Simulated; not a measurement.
# Collinear magnetic orders of MnF3, part 2 of 2

Aim: find out whether MnF3 carries moments, and which collinear order costs least.

Plane-wave spin-polarised DFT; first run at LDA with U = 4 eV on Mn d; each input names its own settings.

So far, largest site moment (μB): step 2 (order 1, typed as ferro ++) 3.46; step 3 (order 2, typed as antiferro +−) 3.55.

**4. Run 3 (antiferro q=(1/2,1/2,0) +−+−)**

Level of this step: LDA with U = 4 eV on Mn d; plane-wave spin-polarised DFT, collinear, default PAW files, self-consistent single point.

Wavevectors q are in fractions of the reciprocal vectors of the first cell as typed.

The shells start from the occupation matrices of the lowest run so far, in the hope that the orders share one orbital state.

This order needs a doubled cell of 16 atoms.

File input.yaml:

```yaml
crystal:
  lattice:
    - [10.6574735384, 0.0, 0.0]
    - [5.3287367692, 3.82871744, 0.0]
    - [-0.0009099417, 0.0, 5.362995982]
  atoms:
    - { symbol: Mn, position: [0.75, 0.5, 0.5], spin: 4.5 }
    - { symbol: Mn, position: [0.25, 0.5, 0.5], spin: -4.5 }
    - { symbol: Mn, position: [0.0, 0.5, 0.0], spin: 4.5 }
    - { symbol: Mn, position: [0.5, 0.5, 0.0], spin: -4.5 }
    - { symbol: F, position: [0.0, 0.0, 0.5] }
    - { symbol: F, position: [0.5, 0.0, 0.5] }
    - { symbol: F, position: [0.14452813, 0.5, 0.79111172] }
    - { symbol: F, position: [0.64452813, 0.5, 0.79111172] }
    - { symbol: F, position: [0.104693225, 0.5, 0.28968939] }
    - { symbol: F, position: [0.604693225, 0.5, 0.28968939] }
    - { symbol: F, position: [0.25, 0.0, 0.0] }
    - { symbol: F, position: [0.75, 0.0, 0.0] }
    - { symbol: F, position: [0.895306775, 0.5, 0.71031061] }
    - { symbol: F, position: [0.395306775, 0.5, 0.71031061] }
    - { symbol: F, position: [0.85547187, 0.5, 0.20888828] }
    - { symbol: F, position: [0.35547187, 0.5, 0.20888828] }
magnetization:
  spin_polarized: true
kpoints:
  mp_grid: { grid: [5, 10, 6] }
hamiltonian:
  xc: lda
  hubbard:
    occupation_matrices:
      a0_more:
        matrix:
          - [0.9113, -0.0606, 0.0, -0.1012, 0.0]
          - [-0.0606, 0.7793, 0.0, 0.0525, 0.0]
          - [0.0, 0.0, 0.9962, 0.0, 0.0]
          - [-0.1012, 0.0525, 0.0, 0.7855, 0.0]
          - [0.0, 0.0, 0.0, 0.0, 0.9962]
      a0_less:
        matrix:
          - [0.0956, 0.0192, 0.0, 0.0395, 0.0]
          - [0.0192, 0.1573, 0.0, -0.0132, 0.0]
          - [0.0, 0.0, 0.0696, 0.0, -0.0007]
          - [0.0395, -0.0132, 0.0, 0.1414, 0.0]
          - [0.0, 0.0, -0.0007, 0.0, 0.0698]
      a1_more:
        matrix:
          - [0.9102, 0.0706, 0.0, -0.0963, 0.0]
          - [0.0706, 0.7446, 0.0, -0.0577, 0.0]
          - [0.0, 0.0, 0.996, 0.0, 0.0]
          - [-0.0963, -0.0577, 0.0, 0.7906, 0.0]
          - [0.0, 0.0, 0.0, 0.0, 0.996]
      a1_less:
        matrix:
          - [0.1005, -0.0204, 0.0, 0.0389, 0.0]
          - [-0.0204, 0.1665, 0.0, 0.0139, 0.0]
          - [0.0, 0.0, 0.0726, 0.0, 0.0008]
          - [0.0389, 0.0139, 0.0, 0.1456, 0.0]
          - [0.0, 0.0, 0.0008, 0.0, 0.0728]
    sites:
      - { site: 0, l: d, u_eff: 4.0, starting_ns: [{ spin: up, occupation_matrix: a0_more }, { spin: down, occupation_matrix: a0_less }] }
      - { site: 1, l: d, u_eff: 4.0, starting_ns: [{ spin: up, occupation_matrix: a0_less }, { spin: down, occupation_matrix: a0_more }] }
      - { site: 2, l: d, u_eff: 4.0, starting_ns: [{ spin: up, occupation_matrix: a1_more }, { spin: down, occupation_matrix: a1_less }] }
      - { site: 3, l: d, u_eff: 4.0, starting_ns: [{ spin: up, occupation_matrix: a1_less }, { spin: down, occupation_matrix: a1_more }] }
    projectors: ortho-atomic
scf:
  occupations: { method: fermi_dirac, width: 0.05 }
  lower_state_search: "off"
checkpoint:
  write: ground.run
  compress: false
  write_wavefunctions: false
  write_every: 100000
```

Command:

```
dft run input.yaml --threads 4 --pin off --max-ram 8192MiB --backend cpu --events-out ev --progress --plain --runs-dir out
```

Numbers of over 12 decimals in the logs are rounded to 6 here.

Log:

```text
[...]
Crystal: 16 atoms, lattice volume = 218.834 Å³
Basis set: ecut = 420 eV, 4229 PW (Γ)
Bands: 98, of which v1, the nominal top of the filled ones, is band 72 counted from 1 (71 counted from 0)
Symmetry: 2 space group operations
[...]
k-points: 96 of 300 (time reversal used)
[...]
Starting moments: Σ|m| = 18 μB on 4 of 16 sites
[...]
Free energy (F): -24885.167978 eV
[...]
Internal energy: -24885.166156 eV  (E = F + TS)
E sigma→0 (E₀):  -24885.167067 eV
Entropy (-TS):   -0.001822 eV (-0.114 meV/atom)
Fermi energy:    2.704663 eV
[...]
--- Specified on-site occupations, and those of the state reported ---
  electrons in the specified blocks: 19.9952 specified, 19.9353 found
[...]
Occupation matrices written to <dir>
[key lines of the parts left out:]
SCF converged after 36 iterations
Magnetization: 0.0000 μB (72.0000 up, 72.0000 down)
```

Run time: 3.2 min. Hardware: 4 threads of Arm Neoverse V2, shared host; peak memory 2.8 GiB; 13 min of CPU time.

Site moment by atom:

```csv
atom,site moment (μB)
Mn1,3.37
Mn2,-3.37
Mn3,3.32
Mn4,-3.32
F5,0.00
F6,0.00
F7,-0.04
F8,0.04
F9,0.04
F10,-0.04
F11,0.00
F12,0.00
F13,-0.02
F14,0.02
F15,-0.01
F16,0.01
```

The run ends antiferromagnetic, with moments up to 3.37 μB, 57.9 meV an atom above the first run in free energy.

**5. Run 4 (antiferro q=(1/2,0,0) +−+−)**

A self-consistent run from these starting moments shows which magnetic state they lead to.

The shells start from the occupation matrices of the lowest run so far, in the hope that the orders share one orbital state.

This order needs a doubled cell of 16 atoms.

This run holds the same structure in another cell (b 6.562 → 3.829 Å, γ 35.7 → 90.0°).

input.yaml, the sections that differ from step 4:

```yaml
crystal:
  lattice:
    - [10.6574735384, 0.0, 0.0]
    - [0.0, 3.82871744, 0.0]
    - [-0.0009099417, 0.0, 5.362995982]
  atoms:
    - { symbol: Mn, position: [0.0, 0.5, 0.5], spin: 4.5 }
    - { symbol: Mn, position: [0.5, 0.5, 0.5], spin: -4.5 }
    - { symbol: Mn, position: [0.25, 0.5, 0.0], spin: 4.5 }
    - { symbol: Mn, position: [0.75, 0.5, 0.0], spin: -4.5 }
    - { symbol: F, position: [0.0, 0.0, 0.5] }
    - { symbol: F, position: [0.5, 0.0, 0.5] }
    - { symbol: F, position: [0.39452813, 0.5, 0.79111172] }
    - { symbol: F, position: [0.89452813, 0.5, 0.79111172] }
    - { symbol: F, position: [0.354693225, 0.5, 0.28968939] }
    - { symbol: F, position: [0.854693225, 0.5, 0.28968939] }
    - { symbol: F, position: [0.25, 0.0, 0.0] }
    - { symbol: F, position: [0.75, 0.0, 0.0] }
    - { symbol: F, position: [0.145306775, 0.5, 0.71031061] }
    - { symbol: F, position: [0.645306775, 0.5, 0.71031061] }
    - { symbol: F, position: [0.10547187, 0.5, 0.20888828] }
    - { symbol: F, position: [0.60547187, 0.5, 0.20888828] }
kpoints:
  mp_grid: { grid: [3, 8, 6] }
# magnetization, hamiltonian, scf, checkpoint: as in step 4
```

Log:

```text
[...]
Crystal: 16 atoms, lattice volume = 218.834 Å³
Basis set: ecut = 420 eV, 4235 PW (Γ)
Bands: 98, of which v1, the nominal top of the filled ones, is band 72 counted from 1 (71 counted from 0)
Symmetry: 2 space group operations
[...]
k-points: 50 of 144 (time reversal used)
[...]
Starting moments: Σ|m| = 18 μB on 4 of 16 sites
[...]
Free energy (F): -24885.709483 eV
[...]
Internal energy: -24885.696141 eV  (E = F + TS)
E sigma→0 (E₀):  -24885.702812 eV
Entropy (-TS):   -0.013342 eV (-0.834 meV/atom)
Fermi energy:    2.701234 eV
[...]
--- Specified on-site occupations, and those of the state reported ---
  electrons in the specified blocks: 19.9952 specified, 20.0004 found
[...]
Occupation matrices written to <dir>
[key lines of the parts left out:]
SCF converged after 17 iterations
Magnetization: 0.0000 μB (72.0000 up, 72.0000 down)
```

The job ended after 51 s (4 threads; peak memory 1.7 GiB).

The run ends antiferromagnetic, with moments up to 3.44 μB, 24.1 meV an atom above the first run in free energy.

**6. The states side by side**

Lowest of the starts tried; no proof of the ground state. Ranking, by row:

```csv
typed order,final state,order kept,energy over the lowest (meV an atom),energy (meV a magnetic atom),largest moment (μB),net moment (μB a cell),atoms
ferro ++,ferromagnetic,yes,0,0,3.461,8,8
"antiferro q=(1/2,0,0) +-+-",antiferromagnetic,yes,24.08,96.32,3.441,0,16
"antiferro q=(1/2,1/2,0) +-+-",antiferromagnetic,yes,57.92,231.7,3.369,0,16
antiferro +-,ferrimagnetic,yes,71.65,286.6,3.547,0.597,8
```

**7. Against a Heisenberg model**

Couplings from a run on the lowest state (constrained moments), the nearest shells, then any above a tenth of the largest J:

```csv
pair,distance (Å),mean J (meV),range within the shell (meV)
Mn–Mn,3.78,20.3,0.0068
Mn–Mn,3.83,22.9,0.60
Mn–Mn,5.33,0.132,0.025
Mn–Mn,5.36,0.129,0.027
Mn–Mn,5.38,-0.00215,0
Mn–Mn,6.56,0.00353,0
Mn–Mn,6.59,0.0035,0
Mn–Mn,7.56,0.743,0.13
```

With E = −Σ J e·e over ordered pairs, summed pair by pair out to 11.93 Å, the orders cost (meV a magnetic atom):

```csv
typed order,self-consistent,from the couplings
ferro ++,0.0,0.0
"antiferro q=(1/2,0,0) +-+-",96.3,87.0
"antiferro q=(1/2,1/2,0) +-+-",231.7,178.3
antiferro +-,286.6,161.3
```

**8. Summary of results**

```yaml
lowest_state_found: ferromagnetic (typed ferro ++)
largest_site_moment_in_that_state: 3.46 μB
net_moment_a_cell_in_that_state: 8 μB
next_state: antiferromagnetic, 96.3 meV a magnetic atom higher
```

Of the runs that finished, the ferromagnetic state from the start «ferro ++» lies lowest, with moments up to 3.46 μB, 96 meV a magnetic atom below the next, an antiferromagnetic state. The couplings rank the orders otherwise than the self-consistent runs; why was not tested.

To bear in mind: The k meshes of the cells are not all equivalent, which blurs small differences. Only free energies at a smearing of 0.05 eV are compared; with states at the Fermi level the differences shift at zero width. Only 4 distinct collinear end states were compared; further patterns, canted and longer-period orders are not in the ranking. The cell is a computed entry of a database, at its computed volume; whether it is the phase that this substance takes at low temperature was not checked, so the results belong to this structure alone. This state has no gap, for one spin at least. Whether the real crystal is a metal was not checked: correlation or a distortion that this level or cell lacks can open a gap in such compounds, and a U can create order in a metal.

[Logs and program files are shortened in this print: banners, set-up blocks, solver, clock and traceback lines can be left out without a mark of their own.]

[Logs are printed without paths, hosts, clocks, repeated set-up lines and the standing remarks that a program may print on its own settings, such as how far it seeks lower states.]

[Hosts, paths, dates, database ids (printed as entryN), source tags and the programs' standing remarks are cut or masked in the printed files.]

[Where a cell is said to come from a database of computed structures, the database is the Materials Project.]
